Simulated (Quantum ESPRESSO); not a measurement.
# C (Diamond): phonons by level of theory

Wanted: the same phonon run on C (Diamond) at several levels.

Calculated with Quantum ESPRESSO 7.5; DFT LDA, scalar-relativistic, plane waves, PseudoDojo norm-conserving pseudopotentials.

Experimental background.

For C, diamond cubic (pristine diamond, quoted literature value), “Creating two-dimensional solid helium via diamond lattice confinement” (2022, pmc:9553866) quotes earlier work: lattice constant a (cubic lattice constant a) 3.567 Å [literature experimental value quoted in the paper's theory part for comparison …].

For C, diamond (mosaic (100) single crystal grown by microwave plasma CVD with nitrogen addition, plasma-assisted polished area), “Damage-free highly efficient plasma-assisted polishing of a 20-mm square large mosaic single crystal diamond substrate” (2020, pmc:7655941) gives, by confocal micro-Raman, 532 nm excitation: Raman mode (first-order diamond Raman line (zone-centre optical phonon), average …) 1332.9 cm⁻¹ [average over several points on polished mosaic CVD crystal; slightly shifted and …].

Report form: the programs' logs are mostly left out.

## 1. Set-up

The structure is cubic, space group Fd-3m (No. 227). The conventional cell has a = 3.567 Å, b = 3.567 Å, c = 3.567 Å, α = 90.00°, β = 90.00°, γ = 90.00°. Nearest to C lie 4 C at 1.54 Å.

## 2. A probe with smearing

Before anything dear is run, a loose run with smearing shows whether this is a metal and how far the cell is from rest.

The input, probe.in:

```
&control
   calculation = 'scf'
   prefix = 'x'
   outdir = './tmp'
   pseudo_dir = './pseudo'
   tprnfor = .true.
   tstress = .true.
   verbosity = 'high'
/
&system
   ibrav = 0
   nat = 2
   ntyp = 1
   ecutwfc = 82.0
   occupations = 'smearing'
   smearing = 'gaussian'
   degauss = 0.01
/
&electrons
   conv_thr = 1.0d-07
   mixing_beta = 0.7
   electron_maxstep = 100
/
ATOMIC_SPECIES
 C      12.0110  C.upf
CELL_PARAMETERS angstrom
     0.000000000    1.783370000    1.783370000
     1.783370000    0.000000000    1.783370000
     1.783370000    1.783370000    0.000000000
ATOMIC_POSITIONS crystal
 C      0.000000000   0.000000000   0.000000000
 C      0.250000000   0.250000000   0.250000000
K_POINTS automatic
 8 8 8 0 0 0
```

The run is started by

```sh
$ OMP_NUM_THREADS=1 mpirun -n 4 pw.x -nk 4 -in probe.in > probe.out
```

The job ended after 2 s (4 MPI ranks of Intel Xeon at 2.70GHz, shared host).

This step gave:

| Quantity | Value |
| --- | --- |
| volume per atom | 5.672 Å³ |
| pressure | -11.18 GPa |
| gap on the k-mesh | 4.141 eV |

A gap of 4.1 eV opens on this mesh, so the crystal is taken as an insulator; the start stands at -11 GPa.

## 3. Relaxation

The relaxation runs at a cutoff a fifth above that of the response, since stress converges more slowly with the basis than frequencies do. Forces and stress are brought to rest with tight thresholds.

The input, relax.in:

```
&control
   calculation = 'vc-relax'
   prefix = 'x'
   outdir = './tmp'
   pseudo_dir = './pseudo'
   tprnfor = .true.
   tstress = .true.
   forc_conv_thr = 2.0d-05
   etot_conv_thr = 1.0d-07
   nstep = 40
/
&system
   ibrav = 0
   nat = 2
   ntyp = 1
   ecutwfc = 98
   occupations = 'fixed'
   nbnd = 6
/
&electrons
   conv_thr = 1.0d-11
   mixing_beta = 0.7
   electron_maxstep = 100
/
&ions
/
&cell
   press_conv_thr = 0.2
/
ATOMIC_SPECIES
 C      12.0110  C.upf
CELL_PARAMETERS angstrom
     0.000000000    1.783370000    1.783370000
     1.783370000    0.000000000    1.783370000
     1.783370000    1.783370000    0.000000000
ATOMIC_POSITIONS crystal
 C      0.000000000   0.000000000   0.000000000
 C      0.250000000   0.250000000   0.250000000
K_POINTS automatic
 10 10 10 0 0 0
```

The run is started by

```sh
$ OMP_NUM_THREADS=1 mpirun -n 4 pw.x -nk 4 -in relax.in > relax.out
```

Run time: 7.8 s. Hardware: 4 MPI ranks.

The steps of the relaxation:

```tsv
step	energy less that of the first step (eV)	largest force (eV/Å)	pressure (GPa)	volume (Å³)
1	0.0000	0.0000	-10.98	11.34
2	0.0069	0.0000	15.68	10.72
3	-0.0097	0.0000	-0.20	11.07
4	-0.0097	0.0000	0.01	11.07
5	-0.0097	0.0000	-0.01	11.07
6	-0.0097	0.0000	-0.01	11.07
```

```tsv
conventional cell, symmetrised	before	after	change
a (Å)	3.567	3.538	-0.8 %
b (Å)	3.567	3.538	-0.8 %
c (Å)	3.567	3.538	-0.8 %
volume (Å³/atom)	5.67	5.53	-2.4 %
```

The relaxed structure:

```xyz
2
Lattice="0.0000 1.7688 1.7688 1.7688 0.0000 1.7688 1.7688 1.7688 0.0000" Properties=species:S:1:pos:R:3 pbc="T T T"
C     0.0000    0.0000    0.0000
C     0.8844    0.8844    0.8844
```

The last row of the table of steps is pw.x's closing run on a basis chosen anew for the final cell, so its energy can jump.

This step gave:

```yaml
volume_per_atom: 5.534 Å³
pressure: -0.007000 GPa
gap_on_the_k_mesh: 4.239 eV
```

The volume changes by -2.4 % from the cell with which this run began.

## 4. Self-consistent run for the response

The response is built on this ground state, so it is converged far tighter than an energy would need. With a gap, occupations are fixed, which also allows the response to an electric field.

The input, scf.in:

```
&control
   calculation = 'scf'
   prefix = 'x'
   outdir = './tmp'
   pseudo_dir = './pseudo'
   tprnfor = .true.
   tstress = .true.
/
&system
   ibrav = 0
   nat = 2
   ntyp = 1
   ecutwfc = 82.0
   occupations = 'fixed'
   nbnd = 6
/
&electrons
   conv_thr = 1.0d-12
   mixing_beta = 0.7
   electron_maxstep = 100
/
ATOMIC_SPECIES
 C      12.0110  C.upf
CELL_PARAMETERS angstrom
     0.000000000    1.768755643    1.768755643
     1.768755643    0.000000000    1.768755643
     1.768755643    1.768755643    0.000000000
ATOMIC_POSITIONS crystal
 C      0.000000000   0.000000000   0.000000000
 C      0.250000000   0.250000000   0.250000000
K_POINTS automatic
 10 10 10 0 0 0
```

The run is started by

```sh
$ OMP_NUM_THREADS=1 mpirun -n 4 pw.x -nk 4 -in scf.in > scf.out
```

It took 2.9 s on 4 MPI ranks.

This step gave:

| Property | Result |
| --- | --- |
| pressure | -0.2410 GPa |

The cell stands at -0.24 GPa, close enough for stiff modes, while soft ones can move.

## 5. Zone-centre response

At q = 0 one unit cell holds all displacements; symmetry groups them into irreducible representations that are solved one by one. The response to a field gives ε∞ and the Born charges, which polar modes need.

The input, ph.in:

```
phonons
&inputph
   prefix = 'x'
   outdir = './tmp'
   fildyn = 'g.dyn'
   tr2_ph = 1.0d-18
   epsil = .true.
/
0.000000000000 0.000000000000 0.000000000000
```

The run is started by

```sh
$ OMP_NUM_THREADS=1 mpirun -n 4 ph.x -nk 4 -in ph.in > ph.out
```

Wall time 18 s (4 MPI ranks); 72 s of CPU time.

This step gave:

```
miss of the charge sum rule                                       : 0.00242 e
largest acoustic frequency at the zone centre before the sum rule : -1.05 cm⁻¹
highest optical zone-centre mode (no LO-TO term)                  : 1322 cm⁻¹
lowest optical zone-centre mode                                   : 1322 cm⁻¹
mean high-frequency dielectric constant                           : 5.715
```

Born charge (rows field, columns displacement), before the sum rule (e), principal values of the symmetric part by kind of site:

```tsv
atom	atoms with these values	low	middle	high	mean
C1	2	-0.0012	-0.0012	-0.0012	-0.0012
```

In full for C1:

```
-0.0012  0.0000  0.0000
 0.0000 -0.0012  0.0000
 0.0000  0.0000 -0.0012
```

High-frequency dielectric tensor:

```
5.71 0.00 0.00
0.00 5.71 0.00
0.00 0.00 5.71
```

The acoustic modes at Γ come out as far as 1.1 cm⁻¹ from zero, where they should vanish, a small numerical error; the Born charges miss their sum rule by 0.0024 e, which is good.

## 6. Modes with the sum rule

A rigid shift of the crystal must cost nothing, but grids and finite bases break this; the acoustic sum rule is imposed before the matrix is diagonalised again.

The input, dynmat.in:

```
&input
   fildyn = 'g.dyn'
   asr = 'simple'
   fileig = 'dynmat.eig'
   lperm = .true.
/
```

The run is started by

```sh
$ dynmat.x -in dynmat.in > dynmat.out
```

It took 0.7 s on 1 thread.

Unit eigenvectors of the mass-weighted matrix after the sum rule; no LO-TO term. Modes at Γ:

```tsv
mode	frequency (cm⁻¹)	symmetry
1	0.0	acoustic
2	0.0	acoustic
3	0.0	acoustic
4	1322.0	T2g
5	1322.0	T2g
6	1322.0	T2g
```

Displacements in mode 4 (1322.0 cm⁻¹), the largest set to 1:
```
C1   0.00  1.00  0.00
C2   0.00 -1.00  0.00
```

The rule moves no optical mode by more than 0.1 cm⁻¹.

## 7. Relaxation, PBE, PseudoDojo NC

Each level has its own equilibrium cell, and frequencies belong to that cell.

The potential files change with the level, under the same file names as before.

This step: DFT PBE, scalar-relativistic, plane waves, PseudoDojo norm-conserving pseudopotentials (Quantum ESPRESSO 7.5).

Changes to relax.in since step 3:

```diff
@@ -32,5 +32,5 @@
 CELL_PARAMETERS angstrom
-     0.000000000    1.783370000    1.783370000
-     1.783370000    0.000000000    1.783370000
-     1.783370000    1.783370000    0.000000000
+     0.000000000    1.768755643    1.768755643
+     1.768755643    0.000000000    1.768755643
+     1.768755643    1.768755643    0.000000000
 ATOMIC_POSITIONS crystal
```

The run is started by

```sh
$ OMP_NUM_THREADS=1 mpirun -n 4 pw.x -nk 4 -in relax.in > relax.out
```

Run time: 8.8 s. Hardware: 4 MPI ranks; 33 s of CPU time.

The steps of the relaxation:

```tsv
step	energy less that of the first step (eV)	largest force (eV/Å)	pressure (GPa)	volume (Å³)
1	0.0000	0.0000	13.43	11.07
2	0.0085	0.0000	-15.42	11.84
3	-0.0135	0.0000	-0.27	11.40
4	-0.0135	0.0000	-0.01	11.40
5	-0.0135	0.0000	0.01	11.40
6	-0.0135	0.0000	0.01	11.40
```

```tsv
conventional cell, symmetrised	before	after	change
a (Å)	3.538	3.572	+1.0 %
b (Å)	3.538	3.572	+1.0 %
c (Å)	3.538	3.572	+1.0 %
volume (Å³/atom)	5.53	5.70	+3.0 %
```

Final coordinates:

```xyz
2
Lattice="0.0000 1.7862 1.7862 1.7862 0.0000 1.7862 1.7862 1.7862 0.0000" Properties=species:S:1:pos:R:3 pbc="T T T"
C     0.0000    0.0000    0.0000
C     0.8931    0.8931    0.8931
```

Read from the output:

```
volume per atom   : 5.699 Å³
pressure          : 0.01200 GPa
gap on the k-mesh : 4.218 eV
```

The volume changes by +3.0 % from the cell with which this run began.

## 8. Self-consistent run for the response, PBE, PseudoDojo NC

Changes to scf.in since step 4:

```diff
@@ -24,5 +24,5 @@
 CELL_PARAMETERS angstrom
-     0.000000000    1.768755643    1.768755643
-     1.768755643    0.000000000    1.768755643
-     1.768755643    1.768755643    0.000000000
+     0.000000000    1.786162925    1.786162925
+     1.786162925    0.000000000    1.786162925
+     1.786162925    1.786162925    0.000000000
 ATOMIC_POSITIONS crystal
```

The run is started by

```sh
$ OMP_NUM_THREADS=1 mpirun -n 4 pw.x -nk 4 -in scf.in > scf.out
```

The job ended after 3.3 s (4 MPI ranks).

Read from the output:

```yaml
pressure: -0.2000 GPa
```

## 9. Linear response at Γ, PBE, PseudoDojo NC

It starts from a fresh copy of the ground state of step 8.

ph.in is that of step 5.

The run is started by

```sh
$ OMP_NUM_THREADS=1 mpirun -n 4 ph.x -nk 4 -in ph.in > ph.out
```

Run time: 22 s. Hardware: 4 MPI ranks.

Read from the output:

```
miss of the charge sum rule                                       : 0.0025 e
largest acoustic frequency at the zone centre before the sum rule : -0.93 cm⁻¹
highest optical zone-centre mode (no LO-TO term)                  : 1290 cm⁻¹
lowest optical zone-centre mode                                   : 1290 cm⁻¹
mean high-frequency dielectric constant                           : 5.785
```

Born charge (rows field, columns displacement), before the sum rule (e), principal values of the symmetric part by kind of site:

```tsv
atom	atoms with these values	low	middle	high	mean
C1	2	-0.0012	-0.0012	-0.0012	-0.0012
```

In full for C1:

```
-0.0012  0.0000  0.0000
 0.0000 -0.0012  0.0000
 0.0000  0.0000 -0.0012
```

The acoustic modes at Γ come out as far as 0.9 cm⁻¹ from zero, where they should vanish, a small numerical error; the Born charges miss their sum rule by 0.0025 e, which is good.

## 10. Modes with the sum rule, PBE, PseudoDojo NC

dynmat.in is that of step 6.

The run is started by

```sh
$ dynmat.x -in dynmat.in > dynmat.out
```

Wall time 0.7 s (1 thread).

Unit eigenvectors of the mass-weighted matrix after the sum rule; no LO-TO term. Modes at Γ:

```tsv
mode	frequency (cm⁻¹)	symmetry
1	0.0	acoustic
2	0.0	acoustic
3	0.0	acoustic
4	1290.3	T2g
5	1290.3	T2g
6	1290.3	T2g
```

With PBE and PseudoDojo NC the highest optical mode lies at 1290 cm⁻¹, -2.4 % from the first level, in a cell 3.0 % larger.

## 11. A frozen mode, PBE, PseudoDojo NC

The atoms are moved along one mode, by 0.015 Å at most in any Cartesian component, and the restoring forces give its frequency without the response code: a check of the response kernel of this functional.

The input, frozen.in:

```
&control
   calculation = 'scf'
   prefix = 'x'
   outdir = './tmp'
   pseudo_dir = './pseudo'
   tprnfor = .true.
/
&system
   ibrav = 0
   nat = 2
   ntyp = 1
   ecutwfc = 82.0
   occupations = 'fixed'
   nbnd = 6
/
&electrons
   conv_thr = 1.0d-11
   mixing_beta = 0.7
   electron_maxstep = 100
/
ATOMIC_SPECIES
 C      12.0110  C.upf
CELL_PARAMETERS angstrom
     0.000000000    1.786162925    1.786162925
     1.786162925    0.000000000    1.786162925
     1.786162925    1.786162925    0.000000000
ATOMIC_POSITIONS crystal
 C     -0.004198945   0.004198945   0.004198945
 C      0.254198945   0.245801055   0.245801055
K_POINTS automatic
 10 10 10 0 0 0
```

The run is started by

```sh
$ OMP_NUM_THREADS=1 mpirun -n 4 pw.x -nk 4 -in frozen.in > frozen.out
```

Run time: 5.8 s. Hardware: 4 MPI ranks.

Numbers from this step:

```
gap on the k-mesh              : 3.741 eV
frequency from the forces      : 1289 cm⁻¹
frequency from linear response : 1290 cm⁻¹
```

The forces give 1289.0 cm⁻¹ against 1290.3 cm⁻¹ from linear response after the sum rule.

## 12. Relaxation, PBEsol, PseudoDojo NC

The potential files change with the level, under the same file names as before.

This step: DFT PBEsol, scalar-relativistic, plane waves, PseudoDojo norm-conserving pseudopotentials (Quantum ESPRESSO 7.5).

relax.in is that of step 7.

The run is started by

```sh
$ OMP_NUM_THREADS=1 mpirun -n 4 pw.x -nk 4 -in relax.in > relax.out
```

Elapsed: 8.2 s, on 4 MPI ranks.

Relaxation path:

```tsv
step	energy less that of the first step (eV)	largest force (eV/Å)	pressure (GPa)	volume (Å³)
1	0.0000	0.0000	8.18	11.07
2	0.0039	0.0000	-10.23	11.54
3	-0.0050	0.0000	-0.10	11.27
4	-0.0050	0.0000	0.00	11.26
5	-0.0050	0.0000	0.00	11.26
```

```tsv
conventional cell, symmetrised	before	after	change
a (Å)	3.538	3.558	+0.6 %
b (Å)	3.538	3.558	+0.6 %
c (Å)	3.538	3.558	+0.6 %
volume (Å³/atom)	5.53	5.63	+1.8 %
```

The relaxed structure:

```
C
1.0
     0.00000    1.77919    1.77919
     1.77919    0.00000    1.77919
     1.77919    1.77919    0.00000
C
2
Direct
  0.00000 0.00000 0.00000
  0.25000 0.25000 0.25000
```

Numbers from this step:

| Item | Value |
| --- | --- |
| volume per atom | 5.632 Å³ |
| pressure | -0.004 GPa |
| gap on the k-mesh | 4.093 eV |

The volume changes by +1.8 % from the cell with which this run began.

## 13. Self-consistent run for the response, PBEsol, PseudoDojo NC

Changes to scf.in since step 8:

```diff
@@ -24,5 +24,5 @@
 CELL_PARAMETERS angstrom
-     0.000000000    1.786162925    1.786162925
-     1.786162925    0.000000000    1.786162925
-     1.786162925    1.786162925    0.000000000
+     0.000000000    1.779191130    1.779191130
+     1.779191130    0.000000000    1.779191130
+     1.779191130    1.779191130    0.000000000
 ATOMIC_POSITIONS crystal
```

The run is started by

```sh
$ OMP_NUM_THREADS=1 mpirun -n 4 pw.x -nk 4 -in scf.in > scf.out
```

Run time: 3.3 s. Hardware: 4 MPI ranks; 12 s of CPU time.

Read from the output:

```yaml
pressure: -0.2180 GPa
gap_on_the_k_mesh: 4.094 eV
```

## 14. Zone-centre response, PBEsol, PseudoDojo NC

It starts from a fresh copy of the ground state of step 13.

ph.in is that of step 9.

The run is started by

```sh
$ OMP_NUM_THREADS=1 mpirun -n 4 ph.x -nk 4 -in ph.in > ph.out
```

Elapsed: 24 s, on 4 MPI ranks; 93 s of CPU time.

This step gave:

| Quantity | Value |
| --- | --- |
| miss of the charge sum rule | 0.0027 e |
| largest acoustic frequency at the zone centre before the sum rule | -9.52 cm⁻¹ |
| highest optical zone-centre mode (no LO-TO term) | 1305 cm⁻¹ |
| lowest optical zone-centre mode | 1305 cm⁻¹ |
| mean high-frequency dielectric constant | 5.808 |

Born charge (rows field, columns displacement), before the sum rule (e), principal values of the symmetric part by kind of site:

```tsv
atom	atoms with these values	low	middle	high	mean
C1	2	-0.0014	-0.0014	-0.0014	-0.0014
```

In full for C1:

```
-0.0014  0.0000  0.0000
 0.0000 -0.0014  0.0000
 0.0000  0.0000 -0.0014
```

The acoustic modes at Γ come out as far as 9.5 cm⁻¹ from zero, where they should vanish, a small numerical error; the Born charges miss their sum rule by 0.0027 e, which is good.

## 15. Zone-centre analysis, PBEsol, PseudoDojo NC

dynmat.in is that of step 10.

The run is started by

```sh
$ dynmat.x -in dynmat.in > dynmat.out
```

Elapsed: 0.7 s, on 1 thread.

Unit eigenvectors of the mass-weighted matrix after the sum rule; no LO-TO term. Modes at Γ:

```tsv
mode	frequency (cm⁻¹)	symmetry
1	0.0	acoustic
2	0.0	acoustic
3	0.0	acoustic
4	1305.4	T2g
5	1305.4	T2g
6	1305.4	T2g
```

With PBEsol and PseudoDojo NC the highest optical mode lies at 1305 cm⁻¹, -1.3 % from the first level, in a cell 1.8 % larger.

## 16. Check by a frozen phonon, PBEsol, PseudoDojo NC

The input, frozen.in:

```
&control
   calculation = 'scf'
   prefix = 'x'
   outdir = './tmp'
   pseudo_dir = './pseudo'
   tprnfor = .true.
/
&system
   ibrav = 0
   nat = 2
   ntyp = 1
   ecutwfc = 82.0
   occupations = 'fixed'
   nbnd = 6
/
&electrons
   conv_thr = 1.0d-11
   mixing_beta = 0.7
   electron_maxstep = 100
/
ATOMIC_SPECIES
 C      12.0110  C.upf
CELL_PARAMETERS angstrom
     0.000000000    1.779191130    1.779191130
     1.779191130    0.000000000    1.779191130
     1.779191130    1.779191130    0.000000000
ATOMIC_POSITIONS crystal
 C     -0.004215399   0.004215399   0.004215399
 C      0.254215399   0.245784601   0.245784601
K_POINTS automatic
 10 10 10 0 0 0
```

The run is started by

```sh
$ OMP_NUM_THREADS=1 mpirun -n 4 pw.x -nk 4 -in frozen.in > frozen.out
```

Elapsed: 8.2 s, on 4 MPI ranks; 31 s of CPU time.

This step gave:

| Item | Value |
| --- | --- |
| gap on the k-mesh | 3.614 eV |
| frequency from the forces | 1304 cm⁻¹ |
| frequency from linear response | 1305 cm⁻¹ |

The forces give 1304.1 cm⁻¹ against 1305.4 cm⁻¹ from linear response after the sum rule.

## 17. The ladder

Simple sum rule. Levels:

```tsv
functional	potentials	ecutwfc (Ry)	k mesh	volume (Å³/atom)	pressure (GPa)	gap (eV)	optical mode 1 (cm⁻¹)	optical mode 2 (cm⁻¹)	optical mode 3 (cm⁻¹)	mean ε∞	CPU time (s)
LDA	PseudoDojo norm-conserving	82	10x10x10	5.534	-0.24	4.239	1322	1322	1322	5.715	82.5
PBE	PseudoDojo norm-conserving	82	10x10x10	5.699	-0.2	4.218	1290	1290	1290	5.785	96.1
PBEsol	PseudoDojo norm-conserving	82	10x10x10	5.632	-0.22	4.094	1305	1305	1305	5.808	104.4
```

## 18. Summary of results

```yaml
space_group_after_relaxation: Fd-3m
volume_per_atom: 5.53 Å³
gap_on_the_k_mesh: 4.24 eV
highest_optical_zone_centre_mode_no_lo_to_term: 1322 cm⁻¹
mean_high_frequency_dielectric_constant: 5.71
imaginary_optical_modes_at_the_zone_centre_first_level_no_q_mesh_in_this_session: none
highest_listed_optical_mode_lda_with_pseudodojo_nc: 1322 cm⁻¹
highest_listed_optical_mode_pbe_with_pseudodojo_nc: 1290 cm⁻¹
highest_listed_optical_mode_pbesol_with_pseudodojo_nc: 1305 cm⁻¹
```

In words: Counted from their means, the levels span 2.9 % in volume and 2.4 % in the highest listed mode. Levels with a larger cell give a softer mode. At the LDA level the optical modes of C (Diamond) at the zone centre lie at 1322 cm⁻¹. These are harmonic frequencies at zero temperature: anharmonic shifts and linewidths and thermal expansion are left out.

Computed beside measured:

| quantity | measured | LDA PseudoDojo norm-conserving, Quantum ESPRESSO | PBE PseudoDojo norm-conserving, Quantum ESPRESSO | PBEsol PseudoDojo norm-conserving, Quantum ESPRESSO |
| --- | --- | --- | --- | --- |
| lattice constant a (Å) | 3.567 | 3.538 (-0.8 %) | 3.572 (+0.1 %) | 3.558 (-0.2 %) |
| Raman mode, first-order diamond Raman … (cm⁻¹) | 1332.9 | 1322 (-0.8 %) | 1290 (-3.2 %) | 1305 (-2.1 %) |

Measured values from pmc:9553866 (2022) and pmc:7655941 (2020).

**Verdict.** The lattice constant a is off by -0.8 % at LDA PseudoDojo norm-conserving, Quantum ESPRESSO: fair agreement. Of the levels listed, nearest comes PBE PseudoDojo norm-conserving, Quantum ESPRESSO (+0.1 %). The Raman mode is off by -0.8 % at LDA PseudoDojo norm-conserving, Quantum ESPRESSO: good agreement. The grades are ours: good and fair within 0.7 and 1.5 % for the lattice constant a and 3 and 7 % for the Raman mode. 1 further measured lines are left out: they lack a usable label, or no computed mode of their label or degeneracy could be paired (by label, or within 15 % without labels). Zero-point motion and thermal expansion are not in the computed lattice constants and Raman mode.

[Host names and launcher messages were left out of these logs when they were recorded.]

[Logs are printed without paths, hosts, clocks, repeated set-up lines and the standing remarks that a program may print on its own settings, such as how far it seeks lower states.]

[Hosts, paths, dates, database ids (printed as entryN), source tags and the programs' standing remarks are cut or masked in the printed files.]
